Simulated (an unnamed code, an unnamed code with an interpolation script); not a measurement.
## PbI2 (P6_3mc): what limits a Wannier interpolation of GW

Wanted: errors and cost of interpolated bands of PbI2 (P6_3mc) under coarser or faulty settings.

Calculated with the unnamed code; maximally localised Wannier functions, LDA, plane waves, PAW; PAW set soft_1.

This is a report of a sequence of runs, with most program output left out.

### Step 1. The structure

Symmetry: P6_3mc, No. 186, hexagonal system. The conventional cell has a = 4.557 Å, b = 4.557 Å, c = 13.958 Å, α = 90.00°, β = 90.00°, γ = 120.00°. Nearest to Pb lie 6 I at 3.22 Å. I has 3 Pb at 3.22 Å nearest. Nearest to I lie 3 Pb at 3.22 Å. Farther neighbours and most contacts between anions are not listed.

The cell and positions come from the Crystallography Open Database and are kept as given unless a step says otherwise. This is not the form that PbI2 usually takes at ambient conditions. Spin-orbit coupling is left out unless a step names it.

### Step 2. Wannier model on 12×12×4

Localised functions give a small Hamiltonian that interpolates between mesh points at no cost.

input.yaml

```yaml
crystal:
  lattice:
    - [4.557, 0.0, 0.0]
    - [-2.2785, 3.946477765, 0.0]
    - [0.0, 0.0, 13.958]
  atoms:
    - { symbol: Pb, position: [0.3333333333, 0.6666666667, 0.0] }
    - { symbol: Pb, position: [0.6666666667, 0.3333333333, 0.5] }
    - { symbol: I, position: [0.3333333333, 0.6666666667, 0.367] }
    - { symbol: I, position: [0.6666666667, 0.3333333333, 0.867] }
    - { symbol: I, position: [0.0, 0.0, 0.633] }
    - { symbol: I, position: [0.0, 0.0, 0.133] }
kpoints:
  mp_grid: { grid: [6, 6, 2] }
hamiltonian:
  xc: lda
  pseudopotentials: { kind: paw, paw: { folder: soft_1 }, xc_functional: pbe }
scf:
  occupations: { method: fixed }
  n_extra_bands: 133
output:
  wannier:
    kmesh: [12, 12, 4]
    projections: [{ species: I, l: p, shell: 5 }, { species: Pb, l: p, shell: 6 }]
    minimise: true
    write_hr: true
    seedname: w
    conv_tol: 1.0e-06
    max_iter: 20000
    stability_check: false
    disentanglement:
      window: [1.47, 11.09]
      frozen_window: [1.47, 8.09]
      conv_tol: 1.0e-08
```

Launch:

```
$ dft run input.yaml --threads 3 --pin off --max-ram 92160MiB --backend cuda --events-out ev --progress --plain --runs-dir out --devices 1 --max-vram 13GiB
```

Elapsed: 60 s, on 1 × NVIDIA H100 80GB HBM3 (shared by 6 runs) with 3 threads of AMD EPYC 7R13 (Zen 3), shared host; peak memory 3.3 GiB; 99 s of CPU time.

This step gave:

```
gauge-invariant spread     : 53.29 Å²
diagonal spread            : 0.03771 Å²
off-diagonal spread        : 0.6261 Å²
total spread               : 53.96 Å²
least projectability       : 0.6426
localisation steps         : 44
disentanglement steps      : 77
r.m.s. interpolation error : 4.95e-5 eV
r.m.s. error near the gap  : 5.55e-5 eV
```

Near the gap the model misses directly solved bands by 0.1 meV r.m.s. and by 1 meV at most in the window tested. This tests the starting bands, not the corrections carried with them.

### Step 3. G0W0: 6×6×2 mesh, 1047 empty bands, screening to 150 eV, PAW set soft_1 files

G0W0 replaces the xc potential by the self-energy, built once from these orbitals. Only a window of levels is corrected, while the sums run over the empty bands that the input names.

This step: G0W0 on LDA, plane waves, PAW; PAW set soft_1.

input.yaml, the sections that differ from step 2:

```yaml
scf:
  occupations: { method: fixed }
gw:
  n_empty_bands: 1047
  ecut_chi: 150.0
  qp_bands: [v12, c6]
  screening: { model: contour_deformation }
# crystal, kpoints, hamiltonian: as in step 2
# output: removed
```

Elapsed: 24 min, on 1 × NVIDIA H100 80GB HBM3 (shared by 6 runs) with 3 threads; peak memory 3.6 GiB; 38 min of CPU time.

The G0W0 gap on the mesh is 3.110 eV.

### Step 4. G0W0: 3×3×1 mesh, 1047 empty bands, screening to 150 eV, PAW set soft_1 files

Changes to input.yaml since step 3:

```diff
@@ -13,3 +13,3 @@
 kpoints:
-  mp_grid: { grid: [6, 6, 2] }
+  mp_grid: { grid: [3, 3, 1] }
 hamiltonian:
```

Elapsed: 75 s, on 1 × NVIDIA H100 80GB HBM3 (shared by 6 runs) with 3 threads; peak memory 1.9 GiB.

The G0W0 gap on the mesh is 3.095 eV.

### Step 5. G0W0: 6×6×2 mesh, 486 empty bands, screening to 90 eV, PAW set soft_1 files

Changes to input.yaml since step 4:

```diff
@@ -13,3 +13,3 @@
 kpoints:
-  mp_grid: { grid: [3, 3, 1] }
+  mp_grid: { grid: [6, 6, 2] }
 hamiltonian:
@@ -20,4 +20,4 @@
 gw:
-  n_empty_bands: 1047
-  ecut_chi: 150.0
+  n_empty_bands: 486
+  ecut_chi: 90
   qp_bands: [v12, c6]
```

Run time: 8.2 min. Hardware: 1 × NVIDIA H100 80GB HBM3 (shared by 6 runs) with 3 threads; peak memory 2.2 GiB.

The G0W0 gap on the mesh is 3.014 eV.

### Step 6. Interpolated results

Times are wall times on 1 × NVIDIA H100 80GB HBM3 (shared by 6 runs) with 3 threads of AMD EPYC 7R13 (Zen 3), shared host, good to a factor of about two.

| GW mesh | empty bands | cutoff (eV) | frequency | gap on mesh (eV) | gap over zone (eV) | direct gap (eV) | valence width (eV) | GW time |
| --- | --- | --- | --- | --- | --- | --- | --- | --- |
| 6×6×2 | 1047 | 150 | contour deformation | 3.110 | 3.110 | 3.110 | 3.346 | 24 min |
| 3×3×1 | 1047 | 150 | contour deformation | 3.095 | 3.101 | 3.101 | 3.365 | 75 s |
| 6×6×2 | 486 | 90 | contour deformation | 3.014 | 3.014 | 3.014 | 3.474 | 8.2 min |

### Step 7. Results

| Item | Value |
| --- | --- |
| 6×6×2 mesh, 1047 empty bands, screening to 150 eV, PAW set soft_1 files | 3.11 eV |
| 3×3×1 mesh, 1047 empty bands, screening to 150 eV, PAW set soft_1 files | 3.10 eV |
| 6×6×2 mesh, 486 empty bands, screening to 90 eV, PAW set soft_1 files | 3.01 eV |

What this shows: The largest change, −0.10 eV in the gap over the zone, comes with 6×6×2 mesh, 486 empty bands, screening to 90 eV, PAW set soft_1 files. The first run is a reference, not a converged one, and where a row moves several settings no single cause can be named. Rows on another GW mesh add that mesh's corrections to the bands of the one model. With 3×3×1 mesh, 1047 empty bands, screening to 150 eV, PAW set soft_1 files the gap over the zone moves by −0.01 eV and that on the mesh by −0.02 eV. With 6×6×2 mesh, 486 empty bands, screening to 90 eV, PAW set soft_1 files the gap over the zone moves by −0.10 eV and that on the mesh by −0.10 eV. Gaps over the zone and on the mesh differ where an edge lies off the mesh, or where a GW run starts from another density: the starting gap over the zone is 2.035 eV, on the GW meshes it is 2.035 eV and 2.030 eV. Where an edge is built on 6p states of lead, bismuth or thallium, scalar-relativistic gaps usually stand too wide, by a few tenths to over one eV. The many-body steps are scalar-relativistic: spin-orbit coupling is not in them.

[Paths, hosts, dates, memory and timing lines, banners, echoed tables and standing remarks are left out of the program output.]

[Logs are printed without paths, hosts, clocks, repeated set-up lines and the standing remarks that a program may print on its own settings, such as how far it seeks lower states.]

[Runs of the session that timed out or met a known fault of the program may be left out.]

[Hosts, paths, dates, database ids (printed as entryN), source tags and the programs' standing remarks are cut or masked in the printed files.]
